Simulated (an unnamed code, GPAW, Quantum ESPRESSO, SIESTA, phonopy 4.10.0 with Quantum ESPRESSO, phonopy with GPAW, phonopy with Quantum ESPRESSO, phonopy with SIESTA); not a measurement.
# TaC (Fm-3m): zone-centre modes from displaced atoms

Aim: the zone-centre modes of TaC (Fm-3m) from the forces on displaced atoms, in more than one program.

Method: DFT LDA, plane waves, GBRV ultrasoft pseudopotentials (first level), in Quantum ESPRESSO 7.5.

The database entry behind the starting cell differs from later determinations by our own check (0.1 to 0.3 % short, probably kX units), so it need not match the best structure at ambient conditions.

## 1. The starting structure

Symmetry: Fm-3m, No. 225, cubic system. Conventional cell: a = 4.446 Å, b = 4.446 Å, c = 4.446 Å, α = 90.00°, β = 90.00°, γ = 90.00°. Nearest to Ta lie 6 C at 2.22 Å. Nearest to C lie 6 Ta at 2.22 Å. Farther neighbours are not listed.

## 2. A probe with smearing

A cheap run with smearing and empty bands tells whether the crystal has a gap, which sets the smearing width and the k meshes later on.

This step: DFT LDA, scalar-relativistic, plane waves, PAW; PAW set soft_1 (unnamed code).

File input.yaml:

```yaml
crystal:
  lattice:
    - [0.0, 2.223, 2.223]
    - [2.223, 0.0, 2.223]
    - [2.223, 2.223, 0.0]
  atoms:
    - { symbol: Ta, position: [0.0, 0.0, 0.0] }
    - { symbol: C, position: [0.5, 0.5, 0.5] }
kpoints:
  mp_grid: { grid: [8, 8, 8] }
hamiltonian:
  xc: lda
  pseudopotentials: { kind: paw, paw: { folder: soft_1 }, xc_functional: pbe }
scf:
  occupations: { method: gaussian, width: 0.1 }
output:
  forces: true
  stress: true
  eigenvalues: true
```

Command:

```
dft run input.yaml --threads 4 --pin off --max-ram 9216MiB --backend cpu --events-out ev --progress --plain --runs-dir out
```

Numbers of over 12 decimals in the logs are rounded to 6 here.

The program printed:

```text
Engine: dft, x86_64-unknown-linux-gnu
Pseudopotentials: kind: paw
Pseudopotential: Ta, paw, valence charge 13, recommended cutoff 420 eV (normal), soft_1/Ta.paw
Pseudopotential: C, paw, valence charge 4, recommended cutoff 420 eV (normal), soft_1/C.paw
Functional definition: SPW92
  exchange = slater_x
  correlation = pw_c
Crystal: 2 atoms, lattice volume = 21.971 Å³
Basis set: ecut = 420 eV, 411 PW (Γ)
Bands: 13, of which v1, the nominal top of the filled ones, is band 9 counted from 1 (8 counted from 0)
Symmetry: 48 space group operations
Space group: Fm-3m (ITA 225), of the structure as read, at distance tolerance 2.8e-5 Å
k-points: 29 of 512
Non-local potential: Ta, projectors of the file, l = 0: 3, l = 1: 2, l = 2: 2, l = 3: 1
Non-local potential: C, projectors of the file, l = 0: 2, l = 1: 2, l = 2: 1
PAW form: soft (Blöchl's): semilocal exchange-correlation on the pseudo side does not see the compensation charge
[...]
E_ewald      = -1557.098026
  E_core_change = 0.321830  (= ΣΔE_core)
  E_smearing   = -0.005347  (= −TS)
  E_closure    = 0.000000  (closes the sum)
  Σ components = -9927.716418   (vs F -9927.716418, Δ=0.00e0)
--- Forces (eV/Å), atoms counted from 1 ---
  atom   1  Ta     0.00000000     0.00000000    -0.00000000
  atom   2  C      0.00000000    -0.00000000    -0.00000000
  max |Σ_I F_I| component: 3.16e-30 eV/Å
--- Stress (GPa, compression-positive) ---
       -7.410240       0.000000       0.000000
        0.000000      -7.410240      -0.000000
       -0.000000       0.000000      -7.410240
  P = ⅓ Tr σ = -7.4102 GPa (-74.102 kbar)
--- Band table (eV; the first three rows and the last of 29) ---
  k-point 0: bands = [... 5 lower, 18.3154, 18.3154, 18.3154, 19.2253, 19.2253, 19.2253, 20.3312, 20.3312]
  k-point 1: bands = [... 5 lower, 16.7202, 17.2191, 17.2191, 18.9884, 18.9884, 19.9957, 22.5327, 22.5327]
  k-point 2: bands = [... 5 lower, 14.4885, 15.5797, 15.5797, 20.0884, 20.0884, 20.7278, 25.4854, 25.4854]
  k-point 28: bands = [... 5 lower, 14.3919, 14.7373, 14.7373, 21.2994, 21.2994, 23.7915, 24.6687, 26.1845]
[key lines of the parts left out:]
SCF converged after 7 iterations
Free energy (F): -9927.716418 eV
Fermi energy:    19.883921 eV
```

Run time: 2.3 s. Hardware: 4 threads of Intel Xeon at 2.70GHz, shared host; peak memory 0.29 GiB; 1.5 s of CPU time.

Numbers from this step:

* pressure: -7.410 GPa
* volume per atom: 10.99 Å³
* gap on the k-mesh: 0 eV

No gap opens on this mesh, so smearing is kept; the start stands at -7.4 GPa.

## 3. Relaxing the cell, Quantum ESPRESSO LDA

A level has its own equilibrium cell, which is sought here; levels that aren't relaxed below take the first one's cell. Plane waves with GBRV ultrasoft potentials: the basis doesn't move with the atoms and converges with the cutoff.

This step: DFT LDA, plane waves, GBRV ultrasoft pseudopotentials (Quantum ESPRESSO 7.5).

File relax.py:

```python
import os
import numpy as np
from ase.io import read, write
from ase.calculators.espresso import Espresso, EspressoProfile
from ase.constraints import FixSymmetry
from ase.optimize import BFGS
from ase.filters import FrechetCellFilter

def calculator(label):
    return Espresso(profile=EspressoProfile(command='mpirun -n 4 pw.x -nk 4', pseudo_dir=os.path.abspath('pseudo')), directory=label,
                    pseudopotentials={'Ta': 'Ta.upf', 'C': 'C.upf'}, kpts=(16, 16, 16),
                    input_data=dict(ecutwfc=61.0, ecutrho=366.0, occupations='smearing', smearing='fd', degauss=0.00735, conv_thr=1e-10,
                                    mixing_beta=0.7, electron_maxstep=200, tprnfor=True, tstress=True))

atoms = read('POSCAR')
atoms.set_constraint(FixSymmetry(atoms, symprec=1e-3))
atoms.calc = calculator('relax')
opt = BFGS(FrechetCellFilter(atoms), trajectory='relax.traj')
if not opt.run(fmax=0.002, steps=80):
    raise RuntimeError('relaxation not converged')
print('cell', atoms.cell.cellpar().round(4), 'volume per atom', round(atoms.get_volume() / len(atoms), 4))
```

File POSCAR:

```
Ta C 
 1.0000000000000000
     0.0000000000000000    2.2229999999999999    2.2229999999999999
     2.2229999999999999    0.0000000000000000    2.2229999999999999
     2.2229999999999999    2.2229999999999999    0.0000000000000000
 Ta  C  
   1   1
Direct
  0.0000000000000000  0.0000000000000000 -0.0000000000000000
  0.5000000000000000  0.5000000000000000  0.5000000000000000
```

Command:

```
python relax.py
```

The program printed:

```text
[clock times left out]
Step          Energy          fmax
BFGS:    0    -2089.176850        0.496866
BFGS:    1    -2089.184659        0.249250
BFGS:    2    -2089.187093        0.006013
BFGS:    3    -2089.187099        0.000079
cell [ 3.1218  3.1218  3.1218 60.     60.     60.    ] volume per atom 10.756
```

Relaxation path:

```csv
step,energy less that of the first step (eV),volume (Å³)
1,0.0000,21.97
2,-0.0078,21.74
3,-0.0102,21.51
4,-0.0102,21.51
```

```csv
"conventional cell, symmetrised",before,after,change
a (Å),4.446,4.415,-0.7 %
b (Å),4.446,4.415,-0.7 %
c (Å),4.446,4.415,-0.7 %
volume (Å³/atom),10.99,10.76,-2.1 %
```

Final coordinates:

```cif
data_structure
_symmetry_space_group_name_H-M 'P 1'
_symmetry_Int_Tables_number 1
_cell_length_a 3.1218
_cell_length_b 3.1218
_cell_length_c 3.1218
_cell_angle_alpha 60.000
_cell_angle_beta 60.000
_cell_angle_gamma 60.000
_cell_volume 21.51
loop_
_atom_site_label
_atom_site_type_symbol
_atom_site_fract_x
_atom_site_fract_y
_atom_site_fract_z
_atom_site_occupancy
Ta1 Ta 0.00000 0.00000 0.00000 1
C2 C 0.50000 0.50000 0.50000 1
```

Numbers from this step:

| Quantity | Value |
| --- | --- |
| volume per atom | 10.76 Å³ |

The cutoff is raised for this step, since the stress converges more slowly than the forces and a low one would shrink the cell.

## 4. Displaced cells, Quantum ESPRESSO LDA (own cell)

At the zone centre all cells move alike, so single atoms of the unit cell are moved, by 0.02 Å along the few directions that symmetry leaves unlike.

File forces.py:

```python
import os
import numpy as np
from ase.io import read, write
from ase.calculators.espresso import Espresso, EspressoProfile
from glob import glob

def calculator(label):
    return Espresso(profile=EspressoProfile(command='mpirun -n 4 pw.x -nk 4', pseudo_dir=os.path.abspath('pseudo')), directory=label,
                    pseudopotentials={'Ta': 'Ta.upf', 'C': 'C.upf'}, kpts=(16, 16, 16),
                    input_data=dict(ecutwfc=45.0, ecutrho=270.0, occupations='smearing', smearing='fd', degauss=0.00735, conv_thr=1e-10,
                                    mixing_beta=0.7, electron_maxstep=200, tprnfor=True, tstress=False))

forces = []
for name in sorted(glob('POSCAR-*')):
    atoms = read(name, format='vasp')
    atoms.calc = calculator(name.replace('POSCAR', 'disp'))
    forces.append(atoms.get_forces())
    print(name, 'energy', round(atoms.get_potential_energy(), 6), 'eV  largest force', round(float(abs(forces[-1]).max()), 5), 'eV/A', flush=True)
np.save('forces.npy', np.array(forces))
```

File POSCAR:

```
Ta C 
 1.0000000000000000
     0.0000000000000000    2.2074108999999988    2.2074108999999988
     2.2074108999999993    0.0000000000000000    2.2074108999999993
     2.2074108999999993    2.2074108999999988    0.0000000000000000
 Ta  C  
   1   1
Direct
  0.0000000000000000  0.0000000000000000 -0.0000000000000000
  0.5000000000000000  0.5000000000000000  0.5000000000000000
```

File displace.py:

```python
import phonopy
from phonopy.interface.calculator import read_crystal_structure, write_supercells_with_displacements

cell, info = read_crystal_structure('POSCAR', interface_mode='vasp')
ph = phonopy.Phonopy(cell, supercell_matrix=[1, 1, 1], primitive_matrix='P')
ph.generate_displacements(distance=0.02)
write_supercells_with_displacements('vasp', ph.supercell, ph.supercells_with_displacements)
ph.save('phonopy_disp.yaml')
print(len(ph.supercells_with_displacements), 'displaced supercells of', len(ph.supercell), 'atoms')
```

Command:

```
python displace.py
python forces.py
```

The program printed:

```text
POSCAR-001 energy -2089.167912 eV  largest force 0.19259 eV/A
POSCAR-002 energy -2089.1679 eV  largest force 0.19257 eV/A
```

The largest force component is 0.19 eV/Å. The forces are taken at 45 Ry, well under the cutoff of the relaxation, so they carry a larger basis error.

## 5. Force constants by phonopy, Quantum ESPRESSO LDA (own cell)

Forces over shifts give the constants, symmetry fills in the rest, and the drift of the forces is removed so that the acoustic modes vanish at Γ.

File phonons.py:

```python
import numpy as np
import phonopy

ph = phonopy.load('phonopy_disp.yaml', produce_fc=False, is_nac=False)
f = np.load('forces.npy')
ph.forces = f - f.mean(axis=1, keepdims=True)
ph.produce_force_constants()
ph.symmetrize_force_constants()
ph.run_qpoints([[0, 0, 0]])
print('THz', np.round(ph.qpoints.frequencies[0], 3))
ph.set_irreps([0, 0, 0], degeneracy_tolerance=0.05)
ph.show_irreps()
```

Command:

```
python phonons.py
```

The program printed:

```text
THz [ 0.    0.    0.   17.19 17.19 17.19]

-------------------------------
  Irreducible representations
-------------------------------
q-point: [0. 0. 0.]
Point group: m-3m
Point group at q-point: m-3m

Original rotation matrices:

     1         2         3         4         5         6
 --------  --------  --------  --------  --------  --------
  1  0  0  -1  0  0   1  1  1  -1 -1 -1   0  1  0   0 -1  0
  0  1  0   0 -1  0   0  0 -1   0  0  1   1  0  0  -1  0  0
  0  0  1   0  0 -1  -1  0  0   1  0  0  -1 -1 -1   1  1  1

     7         8         9        10        11        12
 --------  --------  --------  --------  --------  --------
  0  0 -1   0  0  1  -1 -1 -1   1  1  1   0 -1  0   0  1  0
  1  1  1  -1 -1 -1   0  0  1   0  0 -1  -1  0  0   1  0  0
  0 -1  0   0  1  0   0  1  0   0 -1  0   0  0 -1   0  0  1

    13        14        15        16        17        18
 --------  --------  --------  --------  --------  --------
  0  0  1   0  0 -1  -1  0  0   1  0  0   0  0  1   0  0 -1
 -1 -1 -1   1  1  1   0 -1  0   0  1  0   1  0  0  -1  0  0
  1  0  0  -1  0  0   1  1  1  -1 -1 -1   0  1  0   0 -1  0

    19        20        21        22        23        24
 --------  --------  --------  --------  --------  --------
 -1  0  0   1  0  0  -1 -1 -1   1  1  1   0 -1  0   0  1  0
  1  1  1  -1 -1 -1   0  1  0   0 -1  0   0  0 -1   0  0  1
  0  0 -1   0  0  1   1  0  0  -1  0  0   1  1  1  -1 -1 -1

    25        26        27        28        29        30
 --------  --------  --------  --------  --------  --------
  0  1  0   0 -1  0   0  0 -1   0  0  1   1  0  0  -1  0  0
 -1 -1 -1   1  1  1   0 -1  0   0  1  0   0  0  1   0  0 -1
  0  0  1   0  0 -1  -1  0  0   1  0  0  -1 -1 -1   1  1  1

    31        32        33        34        35        36
 --------  --------  --------  --------  --------  --------
  1  1  1  -1 -1 -1   0  1  0   0 -1  0   0  0 -1   0  0  1
[...]
37        38        39        40        41        42
 --------  --------  --------  --------  --------  --------
[...]
43        44        45        46        47        48
 --------  --------  --------  --------  --------  --------
[...]
Transformation matrix:

 0.000  0.500  0.500
 0.500  0.000  0.500
 0.500  0.500  0.000

Rotation matrices after transformation matrix:

     E         i        C4        S4       C4^2       sgh
 --------  --------  --------  --------  --------  --------
[...]
C4        S4       C4^2       sgh       C2        sgd
 --------  --------  --------  --------  --------  --------
[...]
C4^2       sgh       C2        sgd       C3        S6
 --------  --------  --------  --------  --------  --------
[...]
C2        sgd       C3        S6        C4        S4
 --------  --------  --------  --------  --------  --------
[...]
C3        S6        C2        sgd       C3        S6
 --------  --------  --------  --------  --------  --------
[...]
C4        S4        C3        S6        C4        S4
 --------  --------  --------  --------  --------  --------
[...]
0  1  0   0 -1  0   0  0  1   0  0 -1   0  0  1   0  0 -1
  1  0  0  -1  0  0   1  0  0  -1  0  0   0 -1  0   0  1  0

    C3        S6        C2        sgd       C3        S6
 --------  --------  --------  --------  --------  --------
  0 -1  0   0  1  0  -1  0  0   1  0  0   0 -1  0   0  1  0
  0  0  1   0  0 -1   0  0  1   0  0 -1   0  0 -1   0  0  1
 -1  0  0   1  0  0   0  1  0   0 -1  0   1  0  0  -1  0  0

    C2        sgd       C3        S6        C4        S4
 --------  --------  --------  --------  --------  --------
 -1  0  0   1  0  0   0  1  0   0 -1  0   1  0  0  -1  0  0
  0  0 -1   0  0  1   0  0 -1   0  0  1   0  0 -1   0  0  1
  0 -1  0   0  1  0  -1  0  0   1  0  0   0  1  0   0 -1  0

Character table:

  1 (  -0.000): T1u
    ( 3,   0.0) ( 3, 180.0) ( 1,   0.0) ( 1, 180.0) ( 1, 180.0) ( 1,   0.0)
    ( 1,   0.0) ( 1, 180.0) ( 1, 180.0) ( 1,   0.0) ( 1, 180.0) ( 1,   0.0)
    ( 1, 180.0) ( 1,   0.0) ( 1, 180.0) ( 1,   0.0) ( 0,   0.0) ( 0,   0.0)
    ( 1, 180.0) ( 1,   0.0) ( 0,   0.0) ( 0,   0.0) ( 1,   0.0) ( 1, 180.0)
    ( 0,   0.0) ( 0,   0.0) ( 1, 180.0) ( 1,   0.0) ( 0,   0.0) ( 0,   0.0)
    ( 1,   0.0) ( 1, 180.0) ( 0,   0.0) ( 0,   0.0) ( 1,   0.0) ( 1, 180.0)
    ( 0,   0.0) ( 0,   0.0) ( 1, 180.0) ( 1,   0.0) ( 0,   0.0) ( 0,   0.0)
    ( 1, 180.0) ( 1,   0.0) ( 0,   0.0) ( 0,   0.0) ( 1,   0.0) ( 1, 180.0)

  4 (  17.190): T1u
    ( 3,   0.0) ( 3, 180.0) ( 1,   0.0) ( 1, 180.0) ( 1, 180.0) ( 1,   0.0)
    ( 1,   0.0) ( 1, 180.0) ( 1, 180.0) ( 1,   0.0) ( 1, 180.0) ( 1,   0.0)
    ( 1, 180.0) ( 1,   0.0) ( 1, 180.0) ( 1,   0.0) ( 0,   0.0) ( 0,   0.0)
    ( 1, 180.0) ( 1,   0.0) ( 0,   0.0) ( 0,   0.0) ( 1,   0.0) ( 1, 180.0)
    ( 0,   0.0) ( 0,   0.0) ( 1, 180.0) ( 1,   0.0) ( 0,   0.0) ( 0,   0.0)
    ( 1,   0.0) ( 1, 180.0) ( 0,   0.0) ( 0,   0.0) ( 1,   0.0) ( 1, 180.0)
    ( 0,   0.0) ( 0,   0.0) ( 1, 180.0) ( 1,   0.0) ( 0,   0.0) ( 0,   0.0)
    ( 1, 180.0) ( 1,   0.0) ( 0,   0.0) ( 0,   0.0) ( 1,   0.0) ( 1, 180.0)
```

Numbers from this step:

| Quantity | Value |
| --- | --- |
| highest optical zone-centre mode (no LO-TO term) | 573.4 cm⁻¹ |
| lowest optical zone-centre mode | 573.4 cm⁻¹ |

No LO-TO term; unit eigenvectors of the mass-weighted matrix. Modes at Γ, with each element's share of the kinetic energy:

```
mode  frequency (cm⁻¹)  symmetry  Ta %  C %
   1               0.0       T1u    94    6
   2               0.0       T1u    94    6
   3               0.0       T1u    94    6
   4             573.4       T1u     6   94
   5             573.4       T1u     6   94
   6             573.4       T1u     6   94
```

Displacements in mode 5 (573.4 cm⁻¹), the largest set to 1:
```
Ta1  0.00  0.00 -0.07
C2   0.00  0.02  1.00
```

The lowest optical mode at Γ lies at 573 cm⁻¹.

## 6. The level's own cell, GPAW LDA

A level has its own equilibrium cell, which is sought here; levels that aren't relaxed below take the first one's cell. Plane waves don't move with the atoms and converge with the cutoff; the PAW setups add fixed atomic parts.

This step: DFT LDA, scalar-relativistic, plane waves, GPAW PAW setups (GPAW 26.7.0).

File relax.py:

```python
import os
import numpy as np
from ase.io import read, write
from gpaw import GPAW, PW, FermiDirac
from ase.constraints import FixSymmetry
from ase.optimize import BFGS
from ase.filters import FrechetCellFilter

def calculator(label):
    return GPAW(mode=PW(850), xc='LDA', kpts={'size': (16, 16, 16), 'gamma': True}, occupations=FermiDirac(0.1),
                convergence={'forces': 1e-4, 'density': 1e-7}, maxiter=200, txt=label + '.txt')

atoms = read('POSCAR')
atoms.set_constraint(FixSymmetry(atoms, symprec=1e-3))
atoms.calc = calculator('relax')
opt = BFGS(FrechetCellFilter(atoms), trajectory='relax.traj')
if not opt.run(fmax=0.002, steps=80):
    raise RuntimeError('relaxation not converged')
print('cell', atoms.cell.cellpar().round(4), 'volume per atom', round(atoms.get_volume() / len(atoms), 4))
```

POSCAR is that of step 4.

Command:

```
mpirun -n 4 gpaw python relax.py
```

The program printed:

```text
[clock times left out]
Step          Energy          fmax
BFGS:    0      -22.495830        0.070140
BFGS:    1      -22.495928        0.034182
BFGS:    2      -22.495945        0.000115
cell [ 3.1187  3.1187  3.1187 60.     60.     60.    ] volume per atom 10.7245
cell [ 3.1187  3.1187  3.1187 60.     60.     60.    ] volume per atom 10.7245
cell [ 3.1187  3.1187  3.1187 60.     60.     60.    ] volume per atom 10.7245
cell [ 3.1187  3.1187  3.1187 60.     60.     60.    ] volume per atom 10.7245
```

Hardware: 4 MPI ranks.

Little changed from the start: no atom moved by 0.005 Å and no cell edge by 0.1 %.

Worked out from the results:

| Property | Result |
| --- | --- |
| volume per atom | 10.72 Å³ |

Its volume is 0.3 % below that of the first level. The cutoff is raised for this step, since the stress converges more slowly than the forces and a low one would shrink the cell.

## 7. Forces on displaced atoms, GPAW LDA (own cell)

File forces.py:

```python
import os
import numpy as np
from ase.io import read, write
from gpaw import GPAW, PW, FermiDirac
from glob import glob
from ase.parallel import parprint, world

def calculator(label):
    return GPAW(mode=PW(650), xc='LDA', kpts={'size': (16, 16, 16), 'gamma': True}, occupations=FermiDirac(0.1),
                convergence={'forces': 1e-4, 'density': 1e-7}, maxiter=200, txt=label + '.txt')

forces = []
for name in sorted(glob('POSCAR-*')):
    atoms = read(name, format='vasp')
    atoms.calc = calculator(name.replace('POSCAR', 'disp'))
    forces.append(atoms.get_forces())
    parprint(name, 'energy', round(atoms.get_potential_energy(), 6), 'eV  largest force', round(float(abs(forces[-1]).max()), 5), 'eV/A', flush=True)
if world.rank == 0:
    np.save('forces.npy', np.array(forces))
```

File POSCAR:

```
Ta C 
 1.0000000000000000
     0.0000000000000000    2.2052547999999979    2.2052547999999983
     2.2052547999999992    0.0000000000000000    2.2052547999999987
     2.2052547999999992    2.2052547999999983    0.0000000000000000
 Ta  C  
   1   1
Direct
  0.0000000000000000  0.0000000000000000  0.0000000000000000
  0.5000000000000000  0.5000000000000001  0.4999999999999999
```

displace.py is that of step 4.

Command:

```
python displace.py
mpirun -n 4 gpaw python forces.py
```

The program printed:

```text
POSCAR-001 energy -22.473572 eV  largest force 0.18893 eV/A
POSCAR-002 energy -22.473572 eV  largest force 0.18893 eV/A
```

Hardware: 4 MPI ranks.

Worked out from the results:

```yaml
net_force_left_over_by_displaced_cell: 0, 0 eV/Å
```

The largest force component is 0.19 eV/Å. The forces are taken at 650 eV, well under the cutoff of the relaxation, so they carry a larger basis error.

[end of part 1 of 2]

[Host names and launcher messages were left out of these logs when they were recorded.]

[Logs are printed without paths, hosts, clocks, repeated set-up lines and the standing remarks that a program may print on its own settings, such as how far it seeks lower states.]

[Hosts, paths, dates, database ids (printed as entryN), source tags and the programs' standing remarks are cut or masked in the printed files.]
